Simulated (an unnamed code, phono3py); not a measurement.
# Calculated records

### KCl (Sylvite, Fm-3m): thermal conductivity with phono3py

Symmetry: Fm-3m, No. 225, cubic system. The conventional cell has a = 6.077 Å, b = 6.077 Å, c = 6.077 Å, α = 90.00°, β = 90.00°, γ = 90.00°. K has 6 Cl at 3.04 Å nearest. Nearest to Cl lie 6 K at 3.04 Å. Farther neighbours and most contacts between anions are not listed.

```
K Cl
1.0
     0.00000    3.03850    3.03850
     3.03850    0.00000    3.03850
     3.03850    3.03850    0.00000
K Cl
1 1
Cartesian
  0.0000 0.0000 0.0000
  3.0385 3.0385 3.0385
```

| Property | Result |
| --- | --- |
| method | DFT LDA, scalar-relativistic, plane waves, PAW; phono3py on the unnamed code's force constants (and 1 further level or step) |
| program | phono3py 4.10.0 and the unnamed code |
| settings of one run | third order supercell 3×3×3, 6×6×6 supercell, pair cutoff 4.447 Å, dipole term on, q-mesh of the transport sums 17×17×17, isotopes natural, solver RTA, delta function tetrahedron |
| cost | 19 runs, 13 min in all on 4 threads of Arm Neoverse V1, shared host (the runs of this entry) |
| notes | The last step of the mesh series (21 to 27) moves κ at 300 K by +0.4 %, while the coarsest mesh gives 259 % of the densest value. A measured thermal conductivity near room temperature is 7.1 W/m/K (arXiv:1611.05714); the calculated 13.9 W/m/K differs by +96 %. The relaxed cell is 10 % smaller in volume than the database cell, which stiffens most phonons and usually raises κ; no run here tested that. Four-phonon, defect and boundary scattering, which are left out, would lower the calculated value; thermal expansion is left out too. |
| κ at 300 K, RTA, natural isotopes, mesh 17×17×17 | 10.3 W/m/K |
| κ at 300 K, RTA, pure, mesh 17×17×17 | 10.7 W/m/K |
| κ at 300 K, LBTE, mesh 13×13×13 | 13.9 W/m/K |
| κ at 300 K, with coherences, mesh 17×17×17 | 10.4 W/m/K |
| κ at 300 K, no dipole term, mesh 17×17×17 | 10.3 W/m/K |

On these constants κ of KCl (Sylvite) at 300 K is 10.3 W/(m K) in the base run, by relaxation time; smearing and coherences move that between 10.3 and 10.8. The full solution gives 13.9 W/(m K) (phono3py, mesh 13×13×13). On the same constants and mesh the unnamed code's figure, which includes its coherence part, and phono3py's, which doesn't, differ by up to 4.2 %; with phono3py's own coherence part added, which is defined differently, the largest difference is 0.26 %.

[Logs are printed without paths, hosts, clocks, repeated set-up lines and the standing remarks that a program may print on its own settings, such as how far it seeks lower states.]

[Hosts, paths, dates, database ids (printed as entryN), source tags and the programs' standing remarks are cut or masked in the printed files.]

[A step with changed settings may run another functional than the one named; its input shows which.]
